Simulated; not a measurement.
Records of electronic-structure calculations.

```
AlRh (Pm-3m): phonons and vibrational spectra
1.0
     2.97179    0.00000    0.00000
     0.00000    2.97179    0.00000
     0.00000    0.00000    2.97179
Al Rh
1 1
Direct
  0.00000 0.00000 0.00000
  0.50000 0.50000 0.50000
# method: DFT PBEsol, scalar-relativistic, plane waves, PAW; PAW set soft_1
# program: unnamed code
# settings of one run: cutoff 420 eV, 16×16×16 k-mesh, 4×4×4 q-mesh, Methfessel-Paxton occupations, smearing width 0.2 eV, PAW set soft 1
# cost: 4 runs, 4.7 min in all on 4 threads of Arm Neoverse V1, shared host (the runs of this entry)
# notes: With no gap, or one that is small against the smearing, the frequencies hang on the k mesh and the smearing, most of all near Kohn anomalies. The PAW files were made for PBE and serve the other functionals too. These are harmonic frequencies at zero temperature: anharmonic shifts, linewidths and thermal expansion are left out.
# space group after relaxation (within 0.01 Å): Pm-3m
# volume per atom: 13.1 Å³
# electronic character: no gap on this mesh
# highest optical mode at the zone centre (no LO-TO term): 289 cm⁻¹
# lowest optical zone-centre mode: 289 cm⁻¹
# lowest mode on the q mesh (acoustic modes at Γ apart): 96.9 cm⁻¹
# highest frequency on the path or at a solved wavevector: 406 cm⁻¹
# zero-point energy per atom: 44.0 meV
# heat capacity at 300 K: 22.2 J/(mol atoms K)
# vibrational entropy at 300 K: 25.1 J/(mol atoms K)
# Debye temperature (second moment): 467 K
# imaginary modes on the 4×4×4 q mesh: none
```

[Logs are printed without paths, hosts, clocks, repeated set-up lines and the standing remarks that a program may print on its own settings, such as how far it seeks lower states.]

[Hosts, paths, dates, database ids (printed as entryN), source tags and the programs' standing remarks are cut or masked in the printed files.]
